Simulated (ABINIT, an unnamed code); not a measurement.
# CuCl (Nantokite): G0W0 on several meshes in ABINIT, part 2 of 2

How does the mesh move the gap of CuCl (Nantokite)?

ABINIT 10.8.3; PBE and many-body steps on it, plane waves. Known limits of the many-body steps: not at the basis limit; d shell near the gap, gap tends to lie low; coarse k mesh.

So far. Step 4 (6×6×6): The gap on the mesh goes from 0.53 eV to 1.19 eV, a correction of +0.66 eV. Step 5 (Empty states on the mesh, 4×4×4 mesh, 165 bands): On this mesh the gap is 0.533 eV.

The database entry behind the starting cell differs from later determinations by our own check (0.1 to 0.3 % short, probably kX units), so it need not match the best structure at ambient conditions.

In doubt: a PseudoDojo file used here is known to give poor structures and forces, which bears on pressures, cells, forces and phonons.

## (7) 4×4×4

This step: G0W0 on PBE, plane waves, norm-conserving pseudopotentials.

run.abi reads:

```
acell 3*1.0 Angstrom
rprim 
  -0.000000000000 2.702850000000 2.702850000000
  2.702850000000 -0.000000000000 2.702850000000
  2.702850000000 2.702850000000 -0.000000000000
ntypat 2
znucl 29 17
natom 2
typat 1 2
xred 
  0.000000000000 0.000000000000 0.000000000000
  0.250000000000 0.250000000000 0.250000000000
pp_dirpath "pseudos"
pseudos "Cu.upf, Cl.upf"
ecut 42
ngkpt 4 4 4
nshiftk 1
shiftk 0 0 0
kptopt 1
chksymbreak 0
istwfk *1
occopt 1
irdwfk 1
optdriver 4
nband 157
gwcalctyp 0
ecutsigx 42
symsigma 1
nkptgw 1
kptgw 
  0.0000000000 0.0000000000 0.0000000000
bdgw 
  11 17
ecuteps 7.8
irdscr 1
ppmodel 1
indata_prefix "in"
outdata_prefix "out"
tmpdata_prefix "tmp"
```

Launch:

```
OMP_NUM_THREADS=1 mpirun -n 8 abinit run.abi > log
```

The log of the run:

```text
.Version 10.8.3 of ABINIT. v10.8.2 released Aug 2026.

 Symmetries : space group F-4 3 m (#216); Bravais cF (face-center cubic)
[... echo of the input left out ...]
== DATASET  1 ==================================================================
-   mpi_nproc: 8, omp_nthreads: 1 (-1 if OMP is not activated)

--- !DatasetInfo
iteration_state: {dtset: 1, }
dimensions: {natom: 2, nkpt: 8, mband: 157, nsppol: 1, nspinor: 1, nspden: 1, mpw: 3490, }
cutoff_energies: {ecut:  42.0, pawecutdg:  -1.0, }
electrons: {nelect:   2.60000000E+01, charge:   0.00000000E+00, occopt:   1.00000000E+00, tsmear:   1.00000000E-02, }

 SIGMA: Calculation of the GW corrections

 Based on a program developped by R.W. Godby, V. Olevano, G. Onida, and L. Reining.
 Incorporated in ABINIT by V. Olevano, G.-M. Rignanese, and M. Torrent.
.Using double precision arithmetic ; gwpc =  8

[... cell and pseudopotentials left out ...]
--------------------------------------------------------------------------------

 ==== K-mesh for the wavefunctions ====
 Number of points in the irreducible wedge :     8
[... list of points left out ...]
 Together with 24 symmetry operations and time-reversal symmetry
 yields    64 points in the full Brillouin Zone.

 ==== Q-mesh for screening function ====
 Number of points in the irreducible wedge :     8
[... list of points left out ...]
 Together with 24 symmetry operations and time-reversal symmetry
 yields    64 points in the full Brillouin Zone.

 vcoul_init : cutoff-mode = AUXILIARY_FUNCTION
 q-points for optical limit:   1
     1)      0.000010    0.000020    0.000030
 setmesh: FFT mesh size selected  =    45x   45x   45
          total number of points  =        91125

 Number of electrons calculated from density =   26.0000; Expected =   26.0000
[...]
number of q-points in BZ                           64
 number of frequencies for dSigma/dE                 9
 frequency step for dSigma/dE [eV]                0.25
 number of omega for Sigma on real axis              0
 max omega for Sigma on real axis  [eV]           0.00
 zcut for avoiding poles [eV]                     0.10

 EPSILON^-1 parameters (SCR file):
 dimension of the eps^-1 matrix on file            283
 dimension of the eps^-1 matrix used               283
 number of plane-waves for wavefunctions          3479
 number of bands                                   157
 number of q-points in IBZ                           8
 number of frequencies                               2
 number of real frequencies                          1
 number of imag frequencies                          1

 matrix elements of self-energy operator (all in [eV])

 Perturbative Calculation

--- !SelfEnergy_ee
iteration_state: {dtset: 1, }
kpoint     : [   0.000,    0.000,    0.000, ]
spin       : 1
KS_gap     :    0.533
QP_gap     :    1.047
Delta_QP_KS:    0.514
data: !SigmaeeData |
     Band     E0 <VxcDFT>   SigX SigC(E0)      Z dSigC/dE  Sig(E)    E-E0       E
       11   4.477 -28.892 -35.810   6.289   0.742  -0.347 -29.359  -0.467   4.010
       12   4.477 -28.892 -35.810   6.289   0.742  -0.347 -29.359  -0.467   4.010
       13   4.477 -28.892 -35.810   6.289   0.742  -0.347 -29.359  -0.467   4.010
       14   5.010 -10.297  -5.901  -4.339   0.815  -0.228 -10.250   0.046   5.057
       15  11.118 -11.248  -5.973  -4.718   0.812  -0.231 -10.796   0.453  11.571
       16  11.118 -11.248  -5.973  -4.718   0.812  -0.231 -10.796   0.453  11.571
       17  11.118 -11.248  -5.973  -4.718   0.812  -0.231 -10.796   0.453  11.571

== END DATASET(S) ==============================================================
================================================================================

 -outvars: echo values of variables after computation  --------
           etotal      0.0000000000E+00
            nband         157
             nkpt           8
          spgroup         216
 [... the other variables as echoed above ...]

 Calculation completed.
```

Numbers from this step:

| Quantity | Value |
| --- | --- |
| G0W0 gap on the points computed | 1.047 eV |
| starting gap on the mesh | 0.5332 eV |
| k of the valence top | 0, 0, 0 |
| k of the conduction bottom | 0, 0, 0 |
| Z at the valence top | 0.742 |
| Z at the conduction bottom | 0.815 |
| least direct G0W0 gap on the computed points | 1.047 eV |

Against G0W0 in ABINIT (6×6×6 mesh, 157 bands, screening to 212.2 eV, Godby-Needs plasmon pole), the gap moves by −0.145 eV.

## (8) The runs together

```
  run   mesh  bands  screening cutoff (eV)  DFT gap (eV)  gap on the mesh (eV)  direct (eV)  ε∞ used
6×6×6  6×6×6    157                  212.2         0.533                 1.192        1.192     7.78
4×4×4  4×4×4    157                  212.2         0.533                 1.047        1.047    15.02
```

## (9) Summary of results

| Item | Value |
| --- | --- |
| 6×6×6 | 1.192 eV |
| 4×4×4 | 1.047 eV |
| known limits | not at the basis limit; d shell near the gap, gap tends to lie low; coarse k mesh |

**Reading.** 4×4×4: −0.145 eV against 6×6×6. Bands and cutoff are finite, so the gap is not at the basis limit. The miss can reach some tenths of an eV and take either sign; the mesh is an error of its own. In the G0W0 runs levels were corrected at 1 k point alone, so a gap called «on the mesh» is the least over those, and an edge elsewhere would be missed. The 6×6×6 mesh is coarse for this cell, which bears on the long-range parts of exchange and screening. A d shell, filled or nearly so, lies near the gap. One-shot GW converges very slowly in bands there, not always from below, and on a semilocal start the gap tends to come out low; starts rich in exact exchange can overshoot instead.

[Paths, hosts, dates, memory and timing lines, banners, echoed tables and standing remarks are left out of the program output.]

[Logs are printed without paths, hosts, clocks, repeated set-up lines and the standing remarks that a program may print on its own settings, such as how far it seeks lower states.]

[Runs of the session that timed out or met a known fault of the program may be left out.]

[Hosts, paths, dates, database ids (printed as entryN), source tags and the programs' standing remarks are cut or masked in the printed files.]

[G0W0 gaps are taken among the corrected bands and points alone; a level outside them can change the order at an edge.]

[Where the unnamed code stands beside ABINIT at settings called matched, ABINIT's density can come from a denser mesh and the files from another edition; pairs whose starting gaps differed by over 0.03 eV were left out, so agreement reads better than it is.]
